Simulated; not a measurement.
# MgVCl2O (model structure) sheet: optical absorption

Aim: how much light one layer of MgVCl2O (model structure) absorbs, and at which energies. The structure is a model built here, which may or may not match a known phase. The cell given below was relaxed beforehand with the program.

Method: DFT, PBE+U, plane-wave PAW, default files, scalar-relativistic, independent-particle optical response without local fields.

### 1. Starting point

The cell holds 5 atoms: 1 V, 2 Cl, 1 Mg and 1 O. Its edges and angles: a = 4.307 Å, b = 3.923 Å, c = 18.280 Å, α = 90.0°, β = 90.0°, γ = 90.0°. All Br replaced by Cl in a single layer of MgVBr2O. Vacuum lies along c.

### 2. Ground state and bands

First the ground state: is it a metal or has it a gap?

This step: DFT, PBE+U, plane-wave PAW, default files, scalar-relativistic, ground state.

input.yaml reads:

```yaml
crystal:
  lattice:
    - [4.3067852224, -0.0001586052, 0.0]
    - [0.0001454605, 3.923106034, 0.0]
    - [0.0, 0.0, 18.28]
  atoms:
    - { symbol: V, position: [1.1068e-05, 0.500116762, 0.5], spin: 2.0 }
    - { symbol: Cl, position: [1.10634e-05, 0.0001164661, 0.4102158679] }
    - { symbol: Cl, position: [1.10726e-05, 0.0001170579, 0.5897841321] }
    - { symbol: Mg, position: [0.500011068, 0.000116762, 0.5] }
    - { symbol: O, position: [0.500011068, 0.500116762, 0.5] }
magnetization:
  spin_polarized: true
kpoints:
  mp_grid: { grid: [6, 7, 1] }
  band_path:
    path:
      - [0.0, 0.0, 0.0]
      - [-0.5, 0.0, 0.0]
      - [-0.5, -0.5, 0.0]
      - [0.0, -0.5, 0.0]
      - [0.0, 0.0, 0.0]
      - [-0.5, -0.5, 0.0]
    npoints: 12
scf:
  occupations: { method: fermi_dirac, width: 0.05 }
  n_extra_bands: 9
hamiltonian:
  xc: pbe
  pseudopotentials: { kind: paw }
  hubbard: [{ species: V, l: d, u_eff: 3.25 }]
output:
  forces: true
  stress: true
  populations: true
  write_bands: true
```

Launch:

```
dft run input.yaml --threads 4 --pin off --max-ram 8192MiB --backend cpu --events-out ev --progress --plain --runs-dir out
```

Numbers of over 12 decimals in the logs are rounded to 6 here.

Log:

```text
Warning: the atoms were moved onto the symmetric positions of the space group found under crystal.symmetry.tolerance 1.0e-5 (fractional; no operation is sought that the atoms, as they stand in a round, miss by more than twice it, and no atom is moved by as much as it), and the run uses the moved positions. Before a round's move an operation carried an atom to 2.32e-6 Å from where it should land, the largest such dist [...]
V: projections on atomic orbitals take those of the free atom [Ne] 3s2 3p6 3d3 4s2, of charge +0.00 (hamiltonian.pseudopotentials.projection_atoms); the dataset's partial waves leave at most 5.8e-7 of an orbital's norm unspanned inside its sphere
Cl: projections on atomic orbitals take those of the free atom [Ne] 3s2 3p5, of charge +0.00 (hamiltonian.pseudopotentials.projection_atoms); the dataset's partial waves leave at most 2.1e-7 of an orbital's norm unspanned inside its sphere
Mg: projections on atomic orbitals take those of the free atom [He] 2s2 2p6 3s2, of charge +0.00 (hamiltonian.pseudopotentials.projection_atoms); the dataset's partial waves leave at most 2.0e-8 of an orbital's norm unspanned inside its sphere
O: projections on atomic orbitals take those of the free atom [He] 2s2 2p4, of charge +0.00 (hamiltonian.pseudopotentials.projection_atoms); the dataset's partial waves leave at most 1.9e-8 of an orbital's norm unspanned inside its sphere
scf.n_extra_bands = 9 over 22 filled bands (N_el = 43.0): the run solves 31 bands
Engine: dft, aarch64-unknown-linux-gnu
Pseudopotentials: kind: paw
Pseudopotential: V, paw, valence charge 13, recommended cutoff 420 eV (normal), V.paw
Pseudopotential: Cl, paw, valence charge 7, recommended cutoff 420 eV (normal), Cl.paw
Pseudopotential: Mg, paw, valence charge 10, recommended cutoff 420 eV (normal), Mg.paw
Pseudopotential: O, paw, valence charge 6, recommended cutoff 420 eV (normal), O.paw
Functional definition: PBE
  parameter kappa = 0.804
  parameter beta = 0.066725
  exchange = pbe_x(kappa = kappa, mu = beta*pi^2/3)
  correlation = pbe_c(beta = beta)
Crystal: 5 atoms, lattice volume = 308.858 Å³
Basis set: ecut = 420 eV, 6031 PW (Γ), exchange–correlation on 60×54×250 points (8 copies of the dense FFT grid, shifted against one another)
Bands: 31, of which v1, the nominal top of the filled ones, is band 22 counted from 1 (21 counted from 0)
Symmetry: 8 space group operations
Space group: Pmmm (ITA 47), of the structure as read, at distance tolerance 6.8e-5 Å
Magnetic group: BNS 47.249 (UNI 347), of the structure as read, at distance tolerance 6.8e-5 Å
k-points: 16 of 42
Non-local potential: V, projectors of the file, l = 0: 3, l = 1: 2, l = 2: 3, l = 3: 1
Non-local potential: Cl, projectors of the file, l = 0: 2, l = 1: 2, l = 2: 2
Non-local potential: Mg, projectors of the file, l = 0: 3, l = 1: 2, l = 2: 1
Non-local potential: O, projectors of the file, l = 0: 2, l = 1: 2, l = 2: 1
PAW form: soft (Blöchl's): semilocal exchange-correlation on the pseudo side does not see the compensation charge
PAW one-centre angular grid: V, 590 points (default); XC on 64 Gauss nodes
PAW one-centre angular grid: Cl, 110 points (default); XC on 64 Gauss nodes
PAW one-centre angular grid: Mg, 110 points (default); XC on 64 Gauss nodes
PAW one-centre angular grid: O, 110 points (default); XC on 64 Gauss nodes
Initial density: superposition of atomic densities (neutral atoms: chi_scale 0, normalization atom)
Starting moments: Σ|m| = 2 μB on 1 of 5 sites
Initial wavefunctions: pseudopotential atomic-orbital guess
Functional: x = pbe(κ = 0.804, μ = 0.219515), c = pbe(β = 0.066725)
SCF iter   1: F=—  HF=-7567.450300 eV  |F-HF|=—  |Δ(HF+E_count)|=         —  Δρ=3.27e-2 (↑3.27e-2 ↓2.70e-2)  dr2=9.71e0  dr2_m=6.93e-1  M=3.000 μB ∫|m|=3.166 μB  β_m=1.00  ethr=3.10e-3  ⟨swp⟩=10.4  Hψ=5726  notcnv=0  defer=10
preconditioner: auto → none  [metal: Δε(μ)=0.104 eV  Ē_g=11.049 eV  σ=0.050 eV  W_gap=0.46  n_scr=38 (ndim 8)  ℏωp=10.6 eV  f_vac=0.666  D(μ)=0.73/eV (n_scr^D=2)  sad-step TF]
SCF iter   2: F=—  HF=-7566.601548 eV  |F-HF|=—  |Δ(HF+E_count)|=   8.49e-1  Δρ=1.29e-2 (↑1.29e-2 ↓1.12e-2)  dr2=2.80e0  dr2_m=1.26e-2  M=3.000 μB ∫|m|=3.234 μB  β_m=1.00  ethr=3.10e-3  ⟨swp⟩=2.7  Hψ=1936  notcnv=0  defer=104
preconditioner: auto → Resta (q_TF=auto, 1.964 Å⁻¹)  ε∞=1.9  [insulator: Δε(μ)=1.051 eV  Ē_g=10.940 eV  σ=0.050 eV  W_gap=1.00  n_scr=38 (ndim 8)  ℏωp=10.6 eV  f_vac=0.665  D(μ)=0.00/eV (n_scr^D=0)  ε∞_Penn≈1.9  vacuum switching on, ρ_ref=8.7e-3 e/Å³]
spin=Collinear: Resta preconditioning applied to the charge; magnetization (m = ρ↑ − ρ↓) channel mixes plain (no charge-response kernel on spin).
SCF iter   3: F=—  HF=-7566.462731 eV  |F-HF|=—  |Δ(HF+E_count)|=   1.39e-1  Δρ=7.53e-3 (↑7.53e-3 ↓7.11e-3)  dr2=4.75e-1  dr2_m=3.28e-3  M=3.000 μB ∫|m|=3.205 μB  β_m=0.30  ethr=3.10e-3  ⟨swp⟩=2.6  Hψ=1918  notcnv=0  defer=103
SCF iter   4: F=—  HF=-7566.611646 eV  |F-HF|=—  |Δ(HF+E_count)|=   1.49e-1  Δρ=2.83e-3 (↑2.83e-3 ↓1.85e-3)  dr2=7.18e-2  dr2_m=3.24e-3  M=3.000 μB ∫|m|=3.176 μB  β_m=0.30  ethr=1.10e-3  ⟨swp⟩=2.8  Hψ=1706  notcnv=0  defer=103
SCF iter   5: F=—  HF=-7566.749423 eV  |F-HF|=—  |Δ(HF+E_count)|=   1.38e-1  Δρ=1.70e-3 (↑1.11e-3 ↓1.70e-3)  dr2=1.97e-2  dr2_m=1.27e-3  M=3.000 μB ∫|m|=3.167 μB  β_m=1.00  ethr=1.67e-4  ⟨swp⟩=2.9  Hψ=1653  notcnv=0  defer=106
SCF iter   6: F=—  HF=-7566.821096 eV  |F-HF|=—  |Δ(HF+E_count)|=   7.17e-2  Δρ=6.28e-4 (↑6.28e-4 ↓4.63e-4)  dr2=2.14e-3  dr2_m=8.66e-5  M=3.000 μB ∫|m|=3.153 μB  β_m=0.30  ethr=4.58e-5  ⟨swp⟩=2.3  Hψ=1821  notcnv=0  defer=97
SCF iter   7: F=—  HF=-7566.858892 eV  |F-HF|=—  |Δ(HF+E_count)|=   3.78e-2  Δρ=2.96e-4 (↑2.81e-4 ↓2.96e-4)  dr2=4.91e-4  dr2_m=8.82e-5  M=3.000 μB ∫|m|=3.147 μB  β_m=0.30  ethr=4.97e-6  ⟨swp⟩=2.1  Hψ=1332  notcnv=0  defer=97
Mixer restart at iter 7: flushing history
spin-set hold released at iteration 7 (site moments contracting): the magnetisation degrees of freedom join the quasi-Newton model from the next iteration; the mixer history was flushed
SCF iter   8: F=—  HF=-7566.877781 eV  |F-HF|=—  |Δ(HF+E_count)|=   1.89e-2  Δρ=3.03e-4 (↑3.03e-4 ↓1.70e-4)  dr2=1.82e-4  dr2_m=9.45e-5  M=3.000 μB ∫|m|=3.142 μB  β_m=0.65  ethr=1.14e-6  ⟨swp⟩=2.2  Hψ=1558  notcnv=0  defer=97
SCF iter   9: F=—  HF=-7566.898162 eV  |F-HF|=—  |Δ(HF+E_count)|=   2.04e-2  Δρ=4.83e-4 (↑4.23e-4 ↓4.83e-4)  dr2=2.03e-3  dr2_m=3.66e-5  M=3.000 μB ∫|m|=3.127 μB  β_m=0.51  ethr=4.22e-7  ⟨swp⟩=3.1  Hψ=2005  notcnv=0  defer=97
SCF iter  10: F=—  HF=-7566.897702 eV  |F-HF|=—  |Δ(HF+E_count)|=   4.60e-4  Δρ=1.21e-4 (↑1.21e-4 ↓6.47e-5)  dr2=1.17e-5  dr2_m=2.20e-5  M=3.000 μB ∫|m|=3.126 μB  β_m=0.74  ethr=4.22e-7  ⟨swp⟩=2.9  Hψ=1839  notcnv=0  defer=98
SCF iter  11: F=—  HF=-7566.897744 eV  |F-HF|=—  |Δ(HF+E_count)|=   4.15e-5  Δρ=4.42e-5 (↑4.42e-5 ↓3.17e-5)  dr2=5.15e-6  dr2_m=3.35e-6  M=3.000 μB ∫|m|=3.123 μB  β_m=0.87  ethr=2.72e-8  ⟨swp⟩=2.5  Hψ=1614  notcnv=0  defer=98
SCF iter  12: F=—  HF=-7566.897751 eV  |F-HF|=—  |Δ(HF+E_count)|=   6.58e-6  Δρ=2.49e-5 (↑2.49e-5 ↓1.45e-5)  dr2=5.74e-6  dr2_m=1.84e-7  M=3.000 μB ∫|m|=3.123 μB  β_m=0.71  ethr=1.20e-8  ⟨swp⟩=2.2  Hψ=1541  notcnv=0  defer=98
SCF iter  13: F=—  HF=-7566.897749 eV  |F-HF|=—  |Δ(HF+E_count)|=   1.19e-6  Δρ=7.29e-6 (↑7.29e-6 ↓3.54e-6)  dr2=1.12e-7  dr2_m=5.01e-8  M=3.000 μB ∫|m|=3.122 μB  β_m=0.80  ethr=1.20e-8  ⟨swp⟩=2.0  Hψ=1319  notcnv=0  defer=98
iter 14 met the thresholds in force, and the SCF goes on: an eigenvalue changes by 0.79 meV, over its tolerance of 0.50 meV (output.eigenvalues, Limitations)
SCF iter  14: F=-7566.897749 eV  HF=-7566.897749 eV  |F-HF|=5.51e-9  |Δ(HF+E_count)|=   1.48e-7  Δρ=3.73e-6 (↑3.73e-6 ↓1.32e-6)  dr2=3.67e-8  dr2_m=1.02e-8  M=3.000 μB ∫|m|=3.122 μB  β_m=0.84  ethr=2.33e-10  ⟨swp⟩=16.1  Hψ=5537  notcnv=0
SCF iter  15: F=-7566.897750 eV  HF=-7566.897750 eV  |F-HF|=1.64e-9  |Δ(HF+E_count)|=   3.27e-8  Δρ=8.53e-7 (↑8.53e-7 ↓6.24e-7)  dr2=5.06e-10  dr2_m=1.35e-9  M=3.000 μB ∫|m|=3.122 μB  ethr=8.54e-11  ⟨swp⟩=3.6  Hψ=3375  notcnv=0
SCF 1 converged in 15 iterations: F = -7566.897750 eV  dr2 = 5.06e-10
  greatest PAW one-centre occupation: 1.000 electrons in one spin orbital (limit 2), on the V atom at site 0 (counted from 0), in its partial waves of l = 1
NSCF: frozen V_eff on 61 k-points
SCF converged after 15 iterations
an eigenvalue changed by more than its tolerance at an iteration that met the thresholds in force, so the SCF went on 1 time: the last check found none over its tolerance
Magnetization: 3.0000 μB (23.0000 up, 20.0000 down)
Absolute magnetization: 3.1219 μB (∫|ρ↑−ρ↓|, with the PAW one-centre terms)
Spin contamination: 0.0095 ħ² per cell (⟨S²⟩ above its minimum at these occupations)
Per-site moments (μB) at R_I (Å): [(2.243021, 0.888274), (-0.00311303, 1.055017), (-0.00311303, 1.055017), (0.00215661, 0.809141), (0.032288, 0.809141)]
Free energy (F): -7566.897750 eV
Harris-Foulkes:  -7566.897750 eV  (|F-HF|=1.64e-9)
Internal energy: -7566.897750 eV  (E = F + TS)
E sigma→0 (E₀):  -7566.897750 eV
Fermi energy:    -0.437913 eV
--- Per-component energies (eV) ---
  E_band       = -1001.997370
  E_kinetic    = 908.679681
  E_local      = -23236.733329  (includes V_loc(G=0)·N_el)
  E_nonlocal   = 161.225512
  E_hartree    = 10984.493012
  E_xc         = -446.486614
  E_vxc        = -539.479332  (∫ρ·V_xc dr)
  E_hubbard    = 0.991764  (on-site DFT+U / exact-exchange correction)
  E_vhub       = -3.905760  (the Hubbard potential's part of the band-sum identity)
  E_paw        = -2886.025036  (= ΣΔE_a)
  E_vpaw       = -260.773216  (= ΣTr[D̂ρ^β])
  E_aug_tail   = 0.002909  (compensation charges beyond the density's cutoff)
  E_ewald      = 6946.954351
  E_smearing   = -0.000000  (= −TS)
  E_closure    = 0.000000  (closes the sum)
  Σ components = -7566.897750   (vs F -7566.897750, Δ=0.00e0)
--- Forces (eV/Å), atoms counted from 1 ---
  atom   1  V     -0.00000000     0.00000000     0.00000000
  atom   2  Cl     0.00000000    -0.00000000     0.00009858
  atom   3  Cl    -0.00000000     0.00000000    -0.00009858
  atom   4  Mg    -0.00000000     0.00000000     0.00000000
  atom   5  O      0.00000000    -0.00000000     0.00000000
  max |Σ_I F_I| component: 4.89e-24 eV/Å
--- Stress (GPa, compression-positive) ---
        0.006733      -0.000000       0.000000
       -0.000000       0.006095      -0.000000
        0.000000      -0.000000      -0.000139
  P = ⅓ Tr σ = 0.0042 GPa (0.042 kbar)
--- Band table (eV; the first three rows and the last of 32) ---
  k-point 0 ↑: bands = [... 18 lower, -4.2813, -4.1117, -3.7686, -3.2727, -2.8690, 0.8902, 1.0562, 1.1664, ... 5 higher]
  k-point 1 ↑: bands = [... 18 lower, -4.5007, -3.9924, -3.5543, -3.1911, -2.9670, 0.9881, 1.0290, 1.3329, ... 5 higher]
  k-point 2 ↑: bands = [... 18 lower, -4.7972, -3.8122, -3.2658, -3.2377, -3.2105, 0.8841, 1.1288, 2.1337, ... 5 higher]
  k-point 15 ↓: bands = [... 18 lower, -4.7328, -4.1948, 2.2686, 2.3313, 2.4764, 3.1912, 3.5066, 3.6831, ... 5 higher]
Occupation matrices written to <dir>
--- Löwdin populations: 5 sites ---
  site symbol       q [e]    m [muB]
     0      V     12.0552     2.9488
     1     Cl      7.4965    -0.0115
     2     Cl      7.4965    -0.0115
     3     Mg      8.4360     0.0015
     4      O      7.2295     0.0357
  spilling = 0.006654 (of n_electrons = 43.000000)
```

Wall time 15 s (4 threads of Arm Neoverse V2, shared host); peak memory 1.1 GiB; 54 s of CPU time.

In the SCF lines HF is the Harris–Foulkes energy and dr2 the Hartree energy of the density residual, in eV; the loop may stop once dr2 is under the threshold and the program's other checks hold. Hψ counts applications of the Hamiltonian.

This step gave:

| Item | Value |
| --- | --- |
| free energy | -7566.8977 eV |
| Fermi energy | -0.4379 eV |
| gap by band count | 2.614 eV |
| magnetization | 3.000 μB |
| absolute magnetization | 3.122 μB |
| site moments | 2.243, -0.003113, -0.003113, 0.002157, 0.03229 μB |
| electrons | 43 |
| symmetry operations | 8 |
| gap on the k-mesh | 2.614 eV |
| gap on the path | 2.614 eV |

There is a gap, 2.61 eV on the path, so no carriers' term is needed.

Both spins together. Electronic bands along the path, in eV, zero at the Fermi level; v1 is the highest filled band, c1 the lowest empty one:

```csv
point,v4,v3,v2,v1,c1,c2,c3,c4
Γ,-3.57,-3.33,-2.83,-2.43,1.33,1.49,1.50,1.60
halfway,-3.26,-2.81,-2.45,-1.88,1.61,1.80,2.21,2.45
X,-3.11,-2.79,-1.83,-1.29,1.62,2.05,2.30,2.86
halfway,-3.41,-2.79,-1.90,-1.29,1.36,2.43,2.62,2.77
S,-3.80,-3.01,-1.92,-1.30,1.46,2.45,2.68,2.80
halfway,-3.49,-3.02,-2.37,-1.88,1.45,2.12,2.48,2.62
Y,-3.19,-3.04,-3.04,-2.63,1.44,1.61,2.18,2.55
halfway,-3.33,-2.89,-2.77,-2.71,1.32,1.55,2.24,2.31
Γ,-3.57,-3.33,-2.83,-2.43,1.33,1.49,1.50,1.60
halfway,-3.33,-2.82,-2.43,-1.89,1.34,2.12,2.53,2.58
S,-3.80,-3.01,-1.92,-1.30,1.46,2.45,2.68,2.80
```

[end of part 1 of 2]

[Logs are printed without paths, hosts, clocks, repeated set-up lines and the standing remarks that a program may print on its own settings, such as how far it seeks lower states.]

[Hosts, paths, dates, database ids (printed as entryN), source tags and the programs' standing remarks are cut or masked in the printed files.]
